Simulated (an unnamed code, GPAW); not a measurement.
## How little is enough? Convergence of the optics of ZnBr2 (model structure)

Numerical settings are varied one series at a time, to find where the response of ZnBr2 (model structure) stops changing. The cell is first relaxed with the unnamed code.

Program: GPAW 26.7.0. Level of theory: DFT, PBE, plane-wave PAW (GPAW data sets), scalar-relativistic, RPA, optical limit. Results are calculated unless marked as measured.

## Step 1: The starting structure

The cell holds 3 atoms: 2 Br and 1 Zn. Cell: a = 4.068 Å, b = 4.068 Å, c = 29.665 Å, α = 90.0°, β = 90.0°, γ = 90.0°. All Cl replaced by Br in a single layer of ZnCl2. Vacuum lies along c. The height across the vacuum is the one that the program set for its solve, not the one typed.

## Step 2: Relaxation

The structure was built or cut out here, so it is relaxed before any spectrum is computed.

input.yaml

```yaml
crystal:
  lattice:
    - [4.06773006, 0.0, 0.0]
    - [0.0, 4.06773006, 0.0]
    - [0.0, 0.0, 18.6675]
  atoms:
    - { symbol: Br, position: [0.5, 0.0, 0.57854864] }
    - { symbol: Br, position: [0.0, 0.5, 0.42145136] }
    - { symbol: Zn, position: [0.0, 0.0, 0.5] }
  periodic: [true, true, false]
kpoints:
  mp_grid: { grid: [6, 6, 1] }
scf:
  occupations: { method: fermi_dirac, width: 0.05 }
hamiltonian:
  xc: pbe
output:
  forces: true
  stress: true
relax:
  f_tol: 0.02
  max_steps: 50
  cell: {}
```

Run with:

```bash
> dft run input.yaml --threads 1 --pin off --max-ram 5120MiB --backend cpu --events-out ev --progress --plain --runs-dir out
```

Numbers of over 12 decimals in the logs are rounded to 6 here.

The log of the run:

```text
[...]
--- Relaxed structure (5 steps of the walk, 5 accepted, 1 SCFs on fresh bases) ---
  F+E_penalty+E_count = -8888.09422023 eV   max|allowed force component| = 2.937e-4 eV/Å   (the final SCF, on the basis selected at the relaxed cell)
  cell:  # Å, volume = 454.0044 Å³
    - [3.912066, 0, 0]
    - [0, 3.912066, 0.0]
    - [0, 0.0, 29.665227]
  atoms:
    - { symbol: Br, position: [0.5, 0, 0.364574] }
    - { symbol: Br, position: [0, 0.5, 0.264698] }
    - { symbol: Zn, position: [0, 0, 0.314636] }
[key lines of the parts left out:]
SCF converged after 7 iterations
Free energy (F): -8888.094220 eV
Fermi energy:    -5.236292 eV
P = ½ c Tr σ = -0.0005 N/m
```

The job ended after 40 s (1 thread of Arm Neoverse V1, shared host; peak memory 0.5 GiB).

The relaxation ends with a largest force component of 2.9e-4 eV/Å.

## Step 3: Ground state

First the ground state: is it a metal or has it a gap?

The cell differs from the one that the last finished run ended in (c 29.665 → 18.668 Å).

gs.py

```python
from ase import Atoms
from ase.dft.bandgap import bandgap
from gpaw import GPAW, PW, FermiDirac

atoms = Atoms(['Br', 'Br', 'Zn'],
              cell=[[3.912066330800, 0.000000000000, 0.000000000000],
                    [0.000000000000, 3.912066330800, 0.000000000000],
                    [0.000000000000, 0.000000000000, 18.667500000000]],
              scaled_positions=[[0.500000000000, 0.000000000000, 0.579358906300],
                                [1.000000000000, 0.500000000000, 0.420641093700],
                                [0.000000000000, 1.000000000000, 0.500000000000]],
              pbc=[True, True, False])
atoms.calc = GPAW(mode=PW(500), xc='PBE', kpts={'size': (6, 6, 1), 'gamma': True},
                  occupations=FermiDirac(0.05), maxiter=150, txt='gs.txt')
print('energy (eV)', atoms.get_potential_energy())
print('Fermi level (eV)', atoms.calc.get_fermi_level())
print('valence electrons', atoms.calc.get_number_of_electrons())
print('gap (eV)', bandgap(atoms.calc, output=None)[0])
print('direct gap (eV)', bandgap(atoms.calc, direct=True, output=None)[0])
atoms.calc.write('gs.gpw')
```

Run with:

```bash
> OMP_NUM_THREADS=1 python gs.py
```

The log of the run:

```text
__  _  _
 | _ |_)|_||  |
 |__||  | ||/\| - 26.7.0

Versions:
  Python: 3.12.14
  ASE:    3.29.0
  Numpy:  2.5.5
  Scipy:  1.18.1
  Libxc:  7.0.0

Input parameters:
  mode=PW(ecut=500.0),
  kpts=MonkhorstPack(size=(6, 6, 1), gamma=True),
  maxiter=150,
  occupations=Occupations(name='fermi-dirac', width=0.05, fixmagmom=False),
  xc=XC(name='PBE')

Diagonalizing LCAO Hamiltonian
Converting LCAO to pw mode
   .---------.
[...]
|         15 |         1.936 |     0.000 |
|         16 |         2.013 |     0.000 |

Gap: 3.382 eV
Transition (v -> c):
  (s=0, k=6, n=12, [0.50, 0.00, 0.00]) -> (s=0, k=0, n=13, [0.00, 0.00, 0.00])
Direct/indirect transitions are different
Direct gap: 3.434 eV
Transition at: (s=0, k=0, n=12, [0.00, 0.00, 0.00])
vacuum-level: 2.307  # V

--- standard output ---
energy (eV) -7.122380
Fermi level (eV) -2.763434
valence electrons 26.0
gap (eV) 3.381758
direct gap (eV) 3.434230
[key lines of the parts left out:]
Converged in 10 steps
Free energy:      -7.122380
dipole moment: (-22.884205, -22.884205, -0.000029)  # |e|*Ang
```

There is a gap, 3.38 eV on this mesh (points off the mesh can give less), so no carriers' term is needed.

## Step 4: Bands for the response

At the fixed density, many empty bands are solved on the mesh of the response, since the spectrum sums over them.

nscf.py

```python
from ase.dft.bandgap import bandgap
from gpaw import GPAW, FermiDirac

calc = GPAW('gs.gpw').fixed_density(kpts={'size': (15, 15, 1), 'gamma': True}, nbands=73, convergence={'bands': 67},
                                    occupations=FermiDirac(0.001), txt='nscf.txt')
print('gap (eV)', bandgap(calc, output=None)[0])
print('direct gap (eV)', bandgap(calc, direct=True, output=None)[0])
print('top band over the Fermi level (eV)', min(calc.get_eigenvalues(kpt=k)[66] for k in range(len(calc.get_ibz_k_points()))) - calc.get_fermi_level())
calc.write('full.gpw', mode='all')
```

Run with:

```bash
> OMP_NUM_THREADS=1 python nscf.py
```

The log of the run:

```text
Diagonalizing LCAO Hamiltonian
Converting LCAO to pw mode
convergence criteria:
- Maximum integral of absolute [eigenst]ate change: 4e-08 eV^2 / valence electron
maximum number of iterations: 150

SCF iterations
|iter     |      energy | eigst |  dens |
|iter:   1||             | +4.03 |       |
|iter:   2||             | +2.84 |       |
|iter:   3||             | +2.02 |       |
[...]
|iter:  34||             | -6.48 |       |
|iter:  35||             | -6.88 |       |
|iter:  36||             | -7.64c|       |
SCF steps: 36
  __  _  _
 | _ |_)|_||  |
 |__||  | ||/\| - 26.7.0

Versions:
  Python: 3.12.14
  ASE:    3.29.0
  Numpy:  2.5.5
  Scipy:  1.18.1
  Libxc:  7.0.0

Input parameters:
  mode=PW(ecut=500.0),
  convergence={'bands': 67},
  gpts=array([21, 21, 98]),
  kpts=MonkhorstPack(size=(15, 15, 1), gamma=True),
  maxiter=150,
  nbands=73,
  occupations=Occupations(name='fermi-dirac', width=0.001, fixmagmom=False),
  parallel={},
  xc=XC(name='PBE')

--- standard output ---
gap (eV) 3.382056
direct gap (eV) 3.434230
top band over the Fermi level (eV) 20.406714
```

## Step 5: Dielectric function, RPA

Local fields let the induced charge screen the field inside the cell, which as a rule lowers ε, most along directions where the density is uneven.

df.py

```python
from gpaw.response.df import DielectricFunction

df = DielectricFunction('full.gpw', frequencies={'type': 'nonlinear', 'domega0': 0.03, 'omega2': 8},
                        ecut=60,
                        eta=0.15,
                        nbands=67,
                        truncation='2D',
                        txt='df.txt')
for direction in ['x']:
    df.get_polarizability(xc='RPA', direction=direction, filename=f'df_{direction}.csv')
```

Run with:

```bash
> OMP_NUM_THREADS=1 python df.py
```

The log of the run:

```text
Using integrator: PointIntegrator
NonLinearFrequencyDescriptor(from 0.000 to 37.517 eV, 426 points)
Nonperiodic BCs:  [False False  True]
Using integrator: PointIntegrator
NonLinearFrequencyDescriptor(from 0.000 to 37.517 eV, 426 points)
Nonperiodic BCs:  [False False  True]

Calculating chi0 body with:
    Ground state adapter containing:
    Number of spins: 1
    Number of kpoints: 225
    Number of irreducible kpoints: 36
    Number of completely occupied states: 13
    Number of partially occupied states: 13

    Linear response parametrization:
    q_c: [0.0, 0.0, 0.0]
[...]
Calculating chi0 optical extensions with:
    Ground state adapter containing:
    Number of spins: 1
    Number of kpoints: 225
    Number of irreducible kpoints: 36
    Number of completely occupied states: 13
    Number of partially occupied states: 13

    Linear response parametrization:
    Number of frequency points: 426
    Planewave cutoff: 60.0
    Number of bands: 67
    Number of planewaves: 323
    Broadening (eta): 0.15
Integrating chi0 head and wings.

Symmetries of q_c:
    Direct symmetries (Uq -> q): 8
    Indirect symmetries (TUq -> q): 8
In total 16 allowed symmetries.

36 groups of equivalent kpoints. 84.0% reduction.

Integral kind: spectral function wings
```

The absorbance of the free sheet, E ∥ x has structure finer than the step of the table below, so its rows give means over 0.5 eV, whole bins alone (the curve runs from 0 to 15.0 eV). Peaks (eV: height): 5.32: 6.53, 7.50: 7.49, 8.64: 7.56, 9.75: 9.39.

Values under the direct gap are tails of Lorentzian lines. The absorbance of the free sheet, E ∥ x by photon energy; means over each step:

```csv
photon energy (eV),"absorbance of the free sheet, E ∥ x (%)"
0.5,0.00130
1.0,0.00520
1.5,0.0128
2.0,0.0269
2.5,0.0557
3.0,0.146
3.5,0.750
4.0,1.38
4.5,1.67
5.0,4.32
5.5,4.97
6.0,4.04
6.5,4.94
7.0,6.07
7.5,7.19
8.0,6.34
8.5,6.90
9.0,6.49
9.5,7.84
10.0,9.02
10.5,8.36
11.0,6.46
11.5,5.53
12.0,5.63
12.5,5.85
13.0,5.13
13.5,4.97
14.0,4.06
14.5,3.70
```

## Step 6: K-mesh of the sum at mesh points

A plain sum over mesh points converges slowly, because sharp features of the joint density of states are sampled at few places.

df.py is that of step 5.

Each run of this series follows a band step on its own mesh, and only the first axis is run.

```
k-mesh of the sum at mesh points  static polarisability along x (Å)  against the last (%)  curve against the last (%)
                           6×6×1                              1.127                 +1.44                        15.5
                           8×8×1                              1.114                 +0.22                         8.2
                         15×15×1                              1.111                 +0.00                         0.0
```

The curve's departure is the area between Im ε of a run and of the last, over the area under the last, as far as both reach.

The absorbance of the free sheet has structure finer than the step of the table below, so its rows give means over 0.5 eV, whole bins alone (the curve runs from 0 to 15.0 eV). Peaks (eV: height): 6×6×1 5.08: 7.91, 6.39: 7.07, 7.04: 7.06, 7.55: 7.79, 8.52: 8.30, 9.82: 10.1; 8×8×1 5.12: 6.08, 5.92: 6.16, 7.50: 7.98, 10.38: 9.22, 12.34: 6.51; 15×15×1 5.32: 6.53, 7.50: 7.49, 8.64: 7.56, 9.75: 9.39.

The runs together. Absorbance of the free sheet against photon energy; means over each step:

| photon energy (eV) | 6×6×1 (%) | 8×8×1 (%) | 15×15×1 (%) |
| --- | --- | --- | --- |
| 0.5 | 0.00138 | 0.00132 | 0.00130 |
| 1.0 | 0.00551 | 0.00526 | 0.00520 |
| 1.5 | 0.0137 | 0.0130 | 0.0128 |
| 2.0 | 0.0293 | 0.0274 | 0.0269 |
| 2.5 | 0.0631 | 0.0576 | 0.0557 |
| 3.0 | 0.198 | 0.164 | 0.146 |
| 3.5 | 0.857 | 0.782 | 0.750 |
| 4.0 | 1.44 | 1.33 | 1.38 |
| 4.5 | 1.75 | 1.82 | 1.67 |
| 5.0 | 5.85 | 4.66 | 4.32 |
| 5.5 | 3.10 | 3.89 | 4.97 |
| 6.0 | 3.49 | 4.99 | 4.04 |
| 6.5 | 5.98 | 4.56 | 4.94 |
| 7.0 | 5.97 | 5.94 | 6.07 |
| 7.5 | 6.89 | 7.51 | 7.19 |
| 8.0 | 6.14 | 6.21 | 6.34 |
| 8.5 | 7.77 | 6.77 | 6.90 |
| 9.0 | 5.65 | 6.71 | 6.49 |
| 9.5 | 8.03 | 7.81 | 7.84 |
| 10.0 | 9.12 | 8.85 | 9.02 |
| 10.5 | 7.75 | 8.51 | 8.36 |
| 11.0 | 7.32 | 6.55 | 6.46 |
| 11.5 | 5.93 | 5.22 | 5.53 |
| 12.0 | 5.35 | 5.79 | 5.63 |
| 12.5 | 5.45 | 6.03 | 5.85 |
| 13.0 | 4.91 | 4.94 | 5.13 |
| 13.5 | 4.87 | 5.18 | 4.97 |
| 14.0 | 4.31 | 3.96 | 4.06 |
| 14.5 | 3.75 | 3.65 | 3.70 |

From 8×8×1 on, the result stays within 1 % of the last run. The curve still moves by 8 % between the last two runs.

## Step 7: Number of bands

Each empty band adds transitions at higher energy and a little to the static response.

df.py, as its differences from that of step 6:

```diff
@@ -5,3 +5,3 @@
                         eta=0.15,
-                        nbands=67,
+                        nbands=17,
                         truncation='2D',
```

The other runs of the series differ from it in this setting alone.

```
number of bands  static polarisability along x (Å)  against the last (%)
       17 bands                             0.8307                -25.25
       21 bands                             0.9604                -13.59
       29 bands                              1.088                 -2.13
       45 bands                              1.106                 -0.50
       67 bands                              1.111                 +0.00
```

The runs together. Absorbance of the free sheet against photon energy; read off at these points:

```csv
photon energy (eV),17 bands (%),29 bands (%),67 bands (%)
0.2,1.7e-4,1.9e-4,1.9e-4
0.4,7.0e-4,7.6e-4,7.6e-4
0.6,0.00159,0.00173,0.00173
0.8,0.00289,0.00313,0.00314
1.0,0.00465,0.00503,0.00505
1.2,0.00693,0.00749,0.00753
1.4,0.00986,0.0106,0.0107
1.6,0.0136,0.0146,0.0147
1.8,0.0183,0.0197,0.0198
2.0,0.0244,0.0262,0.0264
2.2,0.0324,0.0347,0.0350
2.4,0.0432,0.0462,0.0466
2.6,0.0585,0.0625,0.0630
2.8,0.0818,0.0873,0.0882
3.0,0.123,0.131,0.132
3.2,0.213,0.228,0.231
3.4,0.487,0.521,0.529
3.6,0.899,0.962,0.977
3.8,1.10,1.18,1.19
4.0,1.29,1.37,1.39
4.2,1.44,1.53,1.55
4.4,1.39,1.47,1.48
4.6,1.64,1.72,1.74
4.8,2.45,2.55,2.60
5.0,4.15,4.29,4.38
5.2,5.67,5.79,5.88
```

From 45 bands on, the result stays within 1 % of the last run.

## Step 8: Local-field cutoff

This series holds local fields. The dielectric matrix grows with this cutoff, and its cost grows faster.

df.py, as its differences from that of step 7:

```diff
@@ -3,5 +3,5 @@
 df = DielectricFunction('full.gpw', frequencies={'type': 'nonlinear', 'domega0': 0.03, 'omega2': 8},
-                        ecut=60,
+                        ecut=10,
                         eta=0.15,
-                        nbands=17,
+                        nbands=67,
                         truncation='2D',
```

The other runs of the series differ from it in this setting alone.

```
local-field cutoff  static polarisability along x (Å)  against the last (%)  main peak (eV)  curve against the last (%)
             10 eV                              1.379                +24.10            9.60                        30.4
             20 eV                              1.141                 +2.71            9.71                         4.4
             40 eV                              1.123                 +1.03            9.75                         2.3
             60 eV                              1.111                 +0.00            9.77                         0.0
```

The absorbance of the free sheet has structure finer than the step of the table below, so its rows give means over 0.5 eV, whole bins alone (the curve runs from 0 to 15.0 eV). Peaks (eV: height): 10 eV 5.27: 7.53, 7.44: 10.7, 8.58: 11.2, 9.62: 14.2; 40 eV 5.32: 6.69, 7.50: 7.39, 8.64: 7.47, 9.75: 9.47; 60 eV 5.32: 6.53, 7.50: 7.49, 8.64: 7.56, 9.75: 9.39.

The runs together. Table of absorbance of the free sheet by photon energy; means over each step:

| photon energy (eV) | 10 eV (%) | 40 eV (%) | 60 eV (%) |
| --- | --- | --- | --- |
| 0.5 | 0.00162 | 0.00135 | 0.00130 |
| 1.0 | 0.00645 | 0.00538 | 0.00520 |
| 1.5 | 0.0158 | 0.0133 | 0.0128 |
| 2.0 | 0.0330 | 0.0280 | 0.0269 |
| 2.5 | 0.0674 | 0.0584 | 0.0557 |
| 3.0 | 0.173 | 0.156 | 0.146 |
| 3.5 | 0.856 | 0.807 | 0.750 |
| 4.0 | 1.51 | 1.46 | 1.38 |
| 4.5 | 1.98 | 1.80 | 1.67 |
| 5.0 | 5.58 | 4.72 | 4.32 |
| 5.5 | 5.53 | 4.96 | 4.97 |
| 6.0 | 4.74 | 3.98 | 4.04 |
| 6.5 | 6.32 | 4.88 | 4.94 |
| 7.0 | 7.99 | 5.92 | 6.07 |
| 7.5 | 10.2 | 7.09 | 7.19 |
| 8.0 | 8.99 | 6.27 | 6.34 |
| 8.5 | 10.5 | 6.83 | 6.90 |
| 9.0 | 9.99 | 6.45 | 6.49 |
| 9.5 | 13.0 | 7.94 | 7.84 |
| 10.0 | 11.6 | 8.99 | 9.02 |
| 10.5 | 9.34 | 8.21 | 8.36 |
| 11.0 | 6.88 | 6.32 | 6.46 |
| 11.5 | 6.59 | 5.43 | 5.53 |
| 12.0 | 7.16 | 5.61 | 5.63 |
| 12.5 | 6.39 | 5.90 | 5.85 |
| 13.0 | 5.18 | 5.17 | 5.13 |
| 13.5 | 4.73 | 4.99 | 4.97 |
| 14.0 | 3.96 | 4.04 | 4.06 |
| 14.5 | 4.00 | 3.70 | 3.70 |

The last two runs still differ by 1.0 %, so the local-field cutoff isn't converged to 1 % within this series. The whole curve is within 5 % from 20 eV on.

## Step 9: Results

| Item | Value |
| --- | --- |
| k-mesh of the sum at mesh points | 8×8×1 (1.114 Å) |
| number of bands | 45 bands (1.106 Å) |
| local-field cutoff | not converged (1.111 Å) |

In words: Settings that hold the static response within 1 %: number of bands: 45 bands; k-mesh of the sum at mesh points: 8×8×1. Not converged here: local-field cutoff. The static response is most sensitive to the number of bands, where the cheapest run is off by 25.3 %. For the whole curve within 5 %: local-field cutoff: 20 eV. Converging each setting alone doesn't prove that they hold together. Convergence concerns the numerics only. Excitons and phonon-assisted transitions are missing; PBE gaps are as a rule too small, which pulls the onset down and the polarisability up. The sum runs over mesh points, so small or evenly spaced maxima can still be ripples of the mesh. GPAW gives the polarisability directly, with the Coulomb interaction cut off across the sheet. In this version of GPAW the matrix elements of the optical limit are incomplete, which can lower ε − 1 by up to a tenth where first-row anions or d states rule, and shift it by more in d metals. Besides steps told in other documents, this task had 2 steps that the program refused or didn't finish and 1 step that ran out of time; those not told in a step above aren't shown.

[Machine, clock and banner lines and Python warnings are left out of the logs.]

[Logs are printed without paths, hosts, clocks, repeated set-up lines and the standing remarks that a program may print on its own settings, such as how far it seeks lower states.]

[Hosts, paths, dates, database ids (printed as entryN), source tags and the programs' standing remarks are cut or masked in the printed files.]
